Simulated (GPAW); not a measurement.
## Quasiparticle gap of SnS2 (P6_3mc) in GPAW

How does a plane-wave GW calculation on SnS2 (P6_3mc) run from the first input to the gap?

Program: GPAW 26.7.0. Level of theory: LDA and many-body steps on it, plane waves. Results are calculated unless marked as measured.

## (1) Starting point

It takes space group P6_3mc (No. 186, hexagonal). Conventional cell: a = 3.676 Å, b = 3.676 Å, c = 12.339 Å, α = 90.00°, β = 90.00°, γ = 120.00°. Nearest to Sn lie 6 S at 2.58 Å. S has 3 Sn at 2.58 Å nearest. Nearest to S lie 3 Sn at 2.58 Å. Farther neighbours and most contacts between anions are not listed.

The cell and positions are those that the Materials Project relaxed with its own functionals (PBE, PBE+U or r2SCAN), kept fixed. This is not the form that SnS2 usually takes at ambient conditions.

## (2) Ground state

This step: GPAW 26.7.0; DFT, LDA, plane waves, PAW.

The ground-state density comes first.

run.py reads:

```python
import json
import numpy as np
from gpaw.mpi import world
from ase import Atoms
from gpaw import GPAW, PW, FermiDirac

atoms = Atoms(['Sn', 'Sn', 'S', 'S', 'S', 'S'],
    cell=[[3.6758468805, 0.0000000000, 0.0000000000],
      [-1.8379234402, 3.1833767789, 0.0000000000],
      [0.0000000000, 0.0000000000, 12.3389486200]],
    scaled_positions=[[0.3333333333, 0.6666666667, 0.6250000000],
      [0.6666666667, 0.3333333333, 0.1250000000],
      [0.6666666667, 0.3333333333, 0.7434041200],
      [0.3333333333, 0.6666666667, 0.2434041200],
      [0.0000000000, 0.0000000000, 0.0065878100],
      [0.0000000000, 0.0000000000, 0.5065878100]],
    pbc=(True, True, True))
calc = GPAW(mode=PW(450),
    xc='LDA',
    kpts={'size': (6, 6, 2), 'gamma': True},
    occupations=FermiDirac(0.001),
    nbands=-9,
    convergence={'density': 1e-6, 'bands': -3},
    maxiter=100,
    txt='gs.txt')
atoms.calc = calc
res = {'energy': atoms.get_potential_energy()}
kpts = calc.get_ibz_k_points()
res['kpts'] = kpts
res['eigenvalues'] = [calc.get_eigenvalues(kpt=k) for k in range(len(kpts))]
res['n_electrons'] = calc.get_number_of_electrons()
calc.write('gs.gpw')

if world.rank == 0:
    with open('result.json', 'w') as f:
        json.dump(res, f, default=lambda x: x.tolist())
```

Started as:

```sh
mpirun -n 4 gpaw python run.py
```

Numbers of over 12 decimals in the logs are rounded to 6 here.

Output:

```text
__  _  _
 | _ |_)|_||  |
 |__||  | ||/\| - 26.7.0

Input parameters:
  mode=PW(ecut=450.000000),
  convergence={'density': 1e-06, 'bands': -3},
  kpts=MonkhorstPack(size=(6, 6, 2), gamma=True),
  maxiter=100,
  nbands=-9,
  occupations=Occupations(name='fermi-dirac', width=0.001, fixmagmom=False),
  xc=XC(name='LDA')
  [... matrices ...]
Diagonalizing LCAO Hamiltonian
Converting LCAO to pw mode

            S

        Sn

       S

        S

            Sn

       S

Atoms  # Å, Bohr magnetons
|   | symbol |         x |        y |        z |    initial magnetic moments |
| 0 |     Sn | -0.000000 | 2.122251 | 7.711843 | ( 0.0000,  0.0000,  0.0000) |
| 1 |     Sn |  1.837923 | 1.061126 | 1.542369 | ( 0.0000,  0.0000,  0.0000) |
| 2 |      S |  1.837923 | 1.061126 | 9.172825 | ( 0.0000,  0.0000,  0.0000) |
| 3 |      S | -0.000000 | 2.122251 | 3.003351 | ( 0.0000,  0.0000,  0.0000) |
| 4 |      S |  0.000000 | 0.000000 | 0.081287 | ( 0.0000,  0.0000,  0.0000) |
| 5 |      S |  0.000000 | 0.000000 | 6.250761 | ( 0.0000,  0.0000,  0.0000) |

Unit cell  # Å
| periodic |         x |        y |         z |   lengths |     angles |
|      yes |  3.675847 | 0.000000 |  0.000000 |  3.675847 |  90.000000 |
|      yes | -1.837923 | 3.183377 |  0.000000 |  3.675847 |  90.000000 |
|      yes |  0.000000 | 0.000000 | 12.338949 | 12.338949 | 120.000000 |

Number of symmetries: 6
Symmetry operations  # r_c * U_cc + t_c -> r_c
|   | kind |            matrix            |
| 0 |  σ   |  1, 1, 0,  0,-1, 0,  0, 0, 1 |
| 1 |  E   |  1, 0, 0,  0, 1, 0,  0, 0, 1 |
| 2 |  C3  |  0, 1, 0, -1,-1, 0,  0, 0, 1 |
| 3 |  σ   |  0,-1, 0, -1, 0, 0,  0, 0, 1 |
| 4 |  σ   | -1, 0, 0,  1, 1, 0,  0, 0, 1 |
| 5 |  C3  | -1,-1, 0,  1, 0, 0,  0, 0, 1 |

BZ-sampling:
  Number of BZ points: 72
  Number of IBZ points: 14

  Monkhorst-Pack size: [6, 6, 2]
  Monkhorst-Pack shift: [0.083333, 0.083333, 0.25]

K-points  # in reciprocal-cell coordinates
|     |                                coordinates |     weight |
|   0 | (  0.00000000,   0.00000000,   0.00000000) | 0.01388889 |
|   1 | (  0.00000000,   0.00000000,   0.50000000) | 0.01388889 |
|   2 | (  0.16666667,   0.00000000,   0.00000000) | 0.08333333 |
|   3 | (  0.16666667,   0.00000000,   0.50000000) | 0.08333333 |
|   4 | (  0.33333333,  -0.16666667,   0.00000000) | 0.08333333 |
|   5 | (  0.33333333,  -0.16666667,   0.50000000) | 0.08333333 |
|   6 | (  0.33333333,   0.00000000,   0.00000000) | 0.08333333 |
|   7 | (  0.33333333,   0.00000000,   0.50000000) | 0.08333333 |
|   8 | (  0.33333333,   0.33333333,   0.00000000) | 0.02777778 |
|   9 | (  0.33333333,   0.33333333,   0.50000000) | 0.02777778 |
| ... |                                            |            |
|  13 | (  0.50000000,   0.50000000,   0.50000000) | 0.04166667 |

Plane wave coefficients: 3155
Cutoff: 450.000000 eV

Spin-components: 1 (collinear spins)
Bands:           35
Projectors:      32
Spin-degeneracy: 2
Datatype:        complex128

  Storage: CPU
  Wave functions: 24_421_600 bytes (6_105_400 per core)
  Projectors: 18_141_760 bytes (4_535_440 per core)
  [... matrices ...]
Parallelization:
  kpt:    4
  domain: 1
  band:   1

Density:
  Valence electrons: 52.0
  Components: 1
  Grid points: [18 18 63]
  Charge: 0.0  # |e|

Potential:
  Grid points: [18 18 63]

species:
  Sn:
    name:    Tin
    Z:       50.0
    valence: 14
    core:    36
    charge:  0.0  # [|e|]
    compensation charges:
      type: gauss
      rc: 0.38  # [Å]
      lmax: 2
    cutoffs:
      filter: 2.23  # [Å]
      core: 2.35  # [Å]
    projectors
    | kind |    occ | energy [eV] | rcut [Å] |
    |   5s |  2.000 |     -10.799 |    1.201 |
    |   5p |  2.000 |      -3.869 |    1.270 |
    |   4d | 10.000 |     -25.910 |    1.185 |
    |    s |        |      16.413 |    1.201 |
    |    p |        |      23.342 |    1.270 |
    |    d |        |       1.302 |    1.185 |

    Using partial waves for Sn as LCAO basis

  S:
    name:    Sulfur
    Z:       16.0
    valence: 6
    core:    10
    charge:  0.0  # [|e|]
    compensation charges:
      type: gauss
      rc: 0.24  # [Å]
      lmax: 2
    cutoffs:
      filter: 1.77  # [Å]
      core: 1.66  # [Å]
    projectors
    | kind |    occ | energy [eV] | rcut [Å] |
    |   3s |  2.000 |     -17.278 |    0.974 |
    |   3p |  4.000 |      -7.106 |    0.979 |
    |    s |        |       9.933 |    0.974 |
    |    p |        |      20.105 |    0.979 |
    |    d |        |       0.000 |    0.900 |

    Using partial waves for S as LCAO basis

Reference energy: -379029.509396  # eV

eigensolver:
  PPCG
  Converge bands: -3
  niter=2

density mixing:
  MSR1-Mixer
  Pratt-step length: 0.05
  Maximum mixing coefficient: 0.75
  Old densities: 10
  SVD Regularization: 0.005
  Good broyden scale: 1.0
  Trust region scale: 1.0
  Backstep threshold: 4.0
  History deletion threshold: 6.0
  Fourier metric: weight=20.0, sigma=0.015

occupation numbers:
  Fermi-Dirac:
    width: 0.0010  # eV

poisson solver:
  ecut: 3600.000000  # eV

xc functional:
  name: None

Initialization done in: 0.918 s

convergence criteria:
- Maximum integral of absolute [dens]ity change: 1e-06 electrons / valence electron
- Maximum [total energy] change in last 3 cyles: 0.0005 eV / valence electron
- Maximum integral of absolute [eigenst]ate change: 4e-08 eV^2 / valence electron
maximum number of iterations: 100

SCF iterations
|iter     |     time |      energy | eigst |  dens |
|iter:   1|  |  -31.279458 | +0.66 |       |
|iter:   2|  |  -31.142960 | -0.85 | -1.15 |
|iter:   3|  |  -30.556768 | -1.20 | -1.21 |
|iter:   4|  |  -30.430750 | -1.33 | -1.53 |
|iter:   5|  |  -30.410371 | -2.06 | -1.89 |
|iter:   6|  |  -30.417769c| -1.83 | -2.50 |
|iter:   7|  |  -30.408144c| -2.23 | -2.39 |
|iter:   8|  |  -30.408157c| -3.25 | -3.34 |
|iter:   9|  |  -30.408158c| -3.82 | -3.79 |
|iter:  10|  |  -30.408157c| -4.27 | -4.16 |
|iter:  11|  |  -30.408157c| -5.14 | -4.53 |
|iter:  12|  |  -30.408157c| -6.05 | -5.13 |
|iter:  13|  |  -30.408157c| -6.97 | -5.63 |
|iter:  14|  |  -30.408157c| -7.84c| -5.95 |
|iter:  15|  |  -30.408157c| -8.48c| -6.47c|

Converged in 15 steps
SCF loop duration: 10.453 s (0.697 s/step)
Energy contributions relative to reference atoms: (reference = -379029.509396)
  [... matrices ...]
Energy contributions:
  Kinetic:          33.389208
  Coulomb:         -31.198652
  Zero:              0.028936
  External:          0.000000
  Xc:              -32.627650
  Entropy:          -0.000000
  Spinorbit:         0.000000
  ----------------------------
  Free energy:     -30.408157
  Extrapolated:    -30.408157

dipole moment: (-11.787721, -20.416931, -37.731395)  # |e|*Ang

Fermi level: 4.392
Eigenvalues  # (at kpt = [0.000, 0.000, 0.000])
| band index |      eig [eV] | occ [0-2] |
|          0 |       -17.079 |     2.000 |
|        ... |               |           |
|         18 |         3.013 |     2.000 |
|         19 |         3.076 |     2.000 |
|         20 |         3.076 |     2.000 |
|         21 |         3.423 |     2.000 |
|         22 |         3.423 |     2.000 |
|         23 |         3.499 |     2.000 |
|         24 |         3.499 |     2.000 |
|         25 |         3.579 |     2.000 |
|         26 |         5.401 |     0.000 |
[...]
|         30 |         8.797 |     0.000 |
|         31 |         8.797 |     0.000 |
|         32 |         8.874 |     0.000 |
|         33 |         8.874 |     0.000 |
|         34 |        12.728 |     0.000 |

Gap: 1.236 eV
Transition (v -> c):
  (s=0, k=4, n=25, [0.33, -0.17, 0.00]) -> (s=0, k=12, n=26, [0.50, 0.50, 0.00])
Direct/indirect transitions are different
Direct gap: 1.442 eV
Transition at: (s=0, k=12, n=25, [0.50, 0.50, 0.00])
# Writing to gs.gpw (mode='')
  [... matrices ...]
```

The job ended after 13 s (4 MPI ranks of Arm Neoverse V2, shared host; peak memory 0.75 GiB).

Numbers from this step:

```yaml
total_energy: -30.41 eV
gap: 1.236 eV
k_of_the_valence_top: 0.3333, -0.1667, 0
k_of_the_conduction_bottom: 0.5, 0.5, 0
least_direct_gap: 1.442 eV
```

The gap is indirect, with the least direct gap 0.21 eV higher.

## (3) Empty states on the mesh, 3×3×1 mesh, 337 bands

The sums over transitions need many empty states on a uniform mesh; this step solves for them.

run.py reads:

```python
import json
import numpy as np
from gpaw.mpi import world
from gpaw import GPAW

calc = GPAW('gs.gpw').fixed_density(kpts={'size': (3, 3, 1), 'gamma': True},
    parallel={'domain': 1, 'band': 1},
    txt='nscf.txt')
calc.diagonalize_full_hamiltonian(nbands=337)
calc.write('full.gpw', mode='all')
res = {}
kpts = calc.get_ibz_k_points()
res['kpts'] = kpts
res['eigenvalues'] = [calc.get_eigenvalues(kpt=k) for k in range(len(kpts))]
res['n_electrons'] = calc.get_number_of_electrons()

if world.rank == 0:
    with open('result.json', 'w') as f:
        json.dump(res, f, default=lambda x: x.tolist())
```

Started as:

```sh
mpirun -n 3 gpaw python run.py
```

Output:

```text
Diagonalizing LCAO Hamiltonian
Converting LCAO to pw mode
convergence criteria:
- Maximum integral of absolute [eigenst]ate change: 4e-08 eV^2 / valence electron
maximum number of iterations: 100

SCF iterations
|iter     |     time |      energy | eigst |  dens |
|iter:   1|  |             | +0.72 |       |
|iter:   2|  |             | -0.86 |       |
|iter:   3|  |             | -0.87 |       |
[...]
|iter:  15|  |             | -7.10 |       |
|iter:  16|  |             | -7.38 |       |
|iter:  17|  |             | -7.52c|       |
SCF steps: 17
  __  _  _
 | _ |_)|_||  |
 |__||  | ||/\| - 26.7.0

Input parameters:
  mode=PW(ecut=450.000000),
  convergence={'density': 1e-06, 'bands': -3},
  gpts=array([18, 18, 63]),
  kpts=MonkhorstPack(size=(3, 3, 1), gamma=True),
  maxiter=100,
  nbands=35,
  occupations=Occupations(name='fermi-dirac', width=0.001, fixmagmom=False),
  parallel={'domain': 1, 'band': 1},
  xc=XC(name='LDA')
Matrix size: 3115x3115
# Writing to full.gpw (mode='all')
  [... matrices ...]

timing:  # [seconds]
  Total: 25.766  # ━━━━━━━━━━━━━━━━━━━━━━━━━━━━━━━━━━━━━━━━━━━━━━━━━━━━━━━━━━
```

Elapsed: 31 s, on 3 MPI ranks; peak memory 2.4 GiB; 92 s of CPU time.

Numbers from this step:

| Quantity | Value |
| --- | --- |
| gap | 1.819 eV |
| k of the valence top | 0, 0, 0 |
| k of the conduction bottom | 0.3333, 0, 0 |
| least direct gap | 1.822 eV |
| k points computed | 3 |
| lowest point of the top converged band, above the valence top | 88.7080 eV |

On this mesh the gap is 1.819 eV. The earlier step found 1.236 eV, so this mesh misses an edge.

## (4) Screening and self-energy, 3×3×1 mesh, 152 bands, screening to 60 eV

G0W0 replaces the xc potential by the self-energy, built once from these orbitals. Only a window of levels is corrected, while the sums run over the empty bands that the input names.

This step: G0W0 on LDA, plane waves, PAW.

run.py reads:

```python
import json
import numpy as np
from gpaw.mpi import world
from gpaw.response.g0w0 import G0W0

gw = G0W0('full.gpw',
    filename='gw',
    kpts=[0, 1],
    bands=(24, 28),
    ecut=60,
    nbands=152,
    integrate_gamma='WS',
    ppa=True)
gw.calculate()
res = {mode: {k: v for k, v in r.items() if k != 'sigma_eskwn'}
       for mode, r in gw.all_results.items()}

if world.rank == 0:
    with open('result.json', 'w') as f:
        json.dump(res, f, default=lambda x: x.tolist())
```

Started as:

```sh
mpirun -n 4 gpaw python run.py
```

Output:

```text
Using integrator: PointIntegrator
FrequencyGridDescriptor(from 0.000+0.000j to 0.000+27.211j eV, 2 points)
Nonperiodic BCs:  [False False False]
Using integrator: PointIntegrator
FrequencyGridDescriptor(from 0.000+0.000j to 0.000+27.211j eV, 2 points)
Nonperiodic BCs:  [False False False]
  ___  _ _ _
 |   || | | |
 | | || | | |
 |__ ||_____|
 |___|

BZ k-points: Symmetries present (total): 6

  [... matrices ...]
9 k-points: 3 x 3 x 1 Monkhorst-Pack grid
3 k-points in the irreducible part of the Brillouin zone
       k-points in crystal coordinates                weights
   0:     0.00000000    0.00000000    0.00000000          1/9
   1:     0.33333333    0.00000000    0.00000000          6/9
   2:     0.33333333    0.33333333    0.00000000          2/9

Distributing spins, k-points and bands (1 x 2 x 4) over 4 processes
Number of blocks: 1

Quasi particle states:
k-points (IBZ indices): [0, 1]
Band range: (24, 28)
  [... matrices ...]
Computational parameters:
Plane wave cut-off: 60 eV
Number of bands: 152
Coulomb cutoff: None
Broadening: 0.1 eV

fxc modes: GW
Kernel: RPA
Using Godby-Needs plasmon-pole approximation:
  Fitting energy: i*E0, E0 = 1.000 Hartree
Summing all q:

Calculating screened Coulomb potential
No Coulomb truncation
FrequencyGridDescriptor(from 0.000+0.000j to 0.000+27.211j eV, 2 points)
Removing empty qpoint cache files...

Calculating chi0 body with:
    Ground state adapter containing:
    Number of spins: 1
    Number of kpoints: 9
    Number of irreducible kpoints: 3
    Number of completely occupied states: 26
    Number of partially occupied states: 26
    Occupied states memory: 8.098022 M / cpu

    Linear response parametrization:
    q_c: [0.0, 0.0, 0.0]
    Number of frequency points: 2
    Planewave cutoff: 60.0
    Number of bands: 152
    Number of planewaves: 141
    Broadening (eta): 1e-06
    comm.size: 4
    kncomm.size: 4
    blockcomm.size: 1

    Memory estimate of potentially large arrays:
        chi0_wGG: 0.606720 M / cpu
Integrating chi0 body.

Symmetries of q_c:
    Direct symmetries (Uq -> q): 6
    Indirect symmetries (TUq -> q): 6
In total 12 allowed symmetries.

  [... matrices ...]
3 groups of equivalent kpoints. 66.666667% reduction.

Integral kind: response function
Integrating chi0 head and wings.

Symmetries of q_c:
    Direct symmetries (Uq -> q): 6
    Indirect symmetries (TUq -> q): 6
In total 12 allowed symmetries.

  [... matrices ...]
3 groups of equivalent kpoints. 66.666667% reduction.

Integral kind: response function wings

Calculating chi0 body with:
    Ground state adapter containing:
    Number of spins: 1
    Number of kpoints: 9
    Number of irreducible kpoints: 3
    Number of completely occupied states: 26
    Number of partially occupied states: 26
    Occupied states memory: 8.098022 M / cpu

[... the further q-points ...]

Results:
f:      Occupation numbers
eps:     KS-eigenvalues [eV]
vxc:     KS vxc [eV]
exx:     Exact exchange [eV]
sigma:   Self-energies [eV]
dsigma:  Self-energy derivatives
Z:       Renormalization factors
qp:      QP-energies [eV]

k-point 0 (0): (0.000, 0.000, 0.000)                GW
band       f     eps     vxc     exx   sigma  dsigma       Z      qp
                                                                   GW
  24   1.000   3.499 -16.163 -18.616   2.404  -0.294   0.773   3.461
  25   1.000   3.579 -15.639 -18.318   2.607  -0.297   0.771   3.523
  26   0.000   5.401 -15.600 -11.199  -3.011  -0.250   0.800   6.512
  27   0.000   6.420 -16.598 -11.933  -3.116  -0.263   0.792   7.647

k-point 1 (1): (0.333, 0.000, 0.000)                GW
band       f     eps     vxc     exx   sigma  dsigma       Z      qp
                                                                   GW
  24   1.000   3.461 -15.548 -18.180   2.524  -0.295   0.772   3.378
  25   1.000   3.511 -16.026 -18.476   2.392  -0.295   0.772   3.466
  26   0.000   5.397 -14.744 -10.546  -2.885  -0.257   0.795   6.442
  27   0.000   5.669 -14.909 -10.575  -2.986  -0.259   0.794   6.740
```

Wall time 12 s (4 MPI ranks); peak memory 1.5 GiB.

Numbers from this step:

- G0W0 gap on the points computed: 2.919 eV
- least direct G0W0 gap on the computed points: 2.976 eV
- Z at the valence top: 0.7708
- Z at the conduction bottom: 0.7953
- starting gap on the mesh: 1.819 eV
- k of the valence top: 0, 0, 0
- k of the conduction bottom: 0.3333, 0, 0

The gap on the mesh goes from 1.82 eV to 2.92 eV, a correction of +1.10 eV. The start differs from the 1.24 eV found before because the two sample other k points.

Limits: finite bands, cutoff and mesh; no spin-orbit coupling; coarse k mesh. v1 is the top filled band, c1 the lowest empty one. Levels before and after the correction, in eV, zero at the valence-band top of each column:

|  | conduction bottom | valence top |
| --- | --- | --- |
| Kohn-Sham | 1.82 | 0.00 |
| G0W0 | 2.92 | 0.00 |

|  | level | energy (eV) |
| --- | --- | --- |
| Kohn-Sham | Γ v2 | -0.080 |
| Kohn-Sham | Γ v1 | 0.000 |
| Kohn-Sham | Γ c1 | 1.822 |
| Kohn-Sham | Γ c2 | 2.842 |
| Kohn-Sham | (0.333 0 0) v2 | -0.118 |
| Kohn-Sham | (0.333 0 0) v1 | -0.068 |
| Kohn-Sham | (0.333 0 0) c1 | 1.819 |
| Kohn-Sham | (0.333 0 0) c2 | 2.090 |
| G0W0 | Γ v2 | -0.062 |
| G0W0 | Γ v1 | 0.000 |
| G0W0 | Γ c1 | 2.989 |
| G0W0 | Γ c2 | 4.124 |
| G0W0 | (0.333 0 0) v2 | -0.145 |
| G0W0 | (0.333 0 0) v1 | -0.057 |
| G0W0 | (0.333 0 0) c1 | 2.919 |
| G0W0 | (0.333 0 0) c2 | 3.217 |

## (5) Where the time went

Times are wall times on the hardware named with each run, good to a factor of about two.

| step | time | share | memory (GiB) |
| --- | --- | --- | --- |
| ground state | 13 s | 23 % | 0.75 |
| empty states on the mesh | 31 s | 55 % | 2.4 |
| screening and self-energy | 12 s | 22 % | 1.5 |

## (6) What came out

* LDA gap: 1.24 eV, indirect
* G0W0 gap on the mesh: 2.92 eV
* G0W0 gap over the zone (rigid shift): 2.34 eV
* GW settings: 3×3×1 mesh, 152 bands, screening to 60 eV, Godby-Needs plasmon pole
* known limits: not at the basis limit; no spin-orbit coupling; coarse k mesh

In words: G0W0 moves the gap on the mesh from 1.82 eV to 2.92 eV (+1.10 eV), with Z of 0.77 and 0.80 at the edges. The mesh misses the band edges by 0.58 eV in all; a rigid shift gives 2.34 eV for the zone. Only 2 of the mesh's irreducible points were corrected, so a valley elsewhere could overtake. The dearest step here is «empty states on the mesh». Bands and cutoff are finite, so the gap is not at the basis limit. The miss can reach some tenths of an eV and take either sign; the mesh is an error of its own. These stock PAW sets were not made for GW. In the G0W0 run levels were corrected at 2 k points alone, so a gap called «on the mesh» is the least over those, and an edge elsewhere would be missed. A denser mesh or path gives a starting gap of 1.24 eV: the GW mesh misses a band edge, so its gaps are not the fundamental one. The 3×3×1 mesh is coarse for this cell, which bears on the long-range parts of exchange and screening. The many-body steps are scalar-relativistic: spin-orbit coupling is not in them.

[Paths, hosts, dates, memory and timing lines, banners, echoed tables and standing remarks are left out of the program output.]

[Logs are printed without paths, hosts, clocks, repeated set-up lines and the standing remarks that a program may print on its own settings, such as how far it seeks lower states.]

[Runs of the session that timed out or met a known fault of the program may be left out.]

[Hosts, paths, dates, database ids (printed as entryN), source tags and the programs' standing remarks are cut or masked in the printed files.]
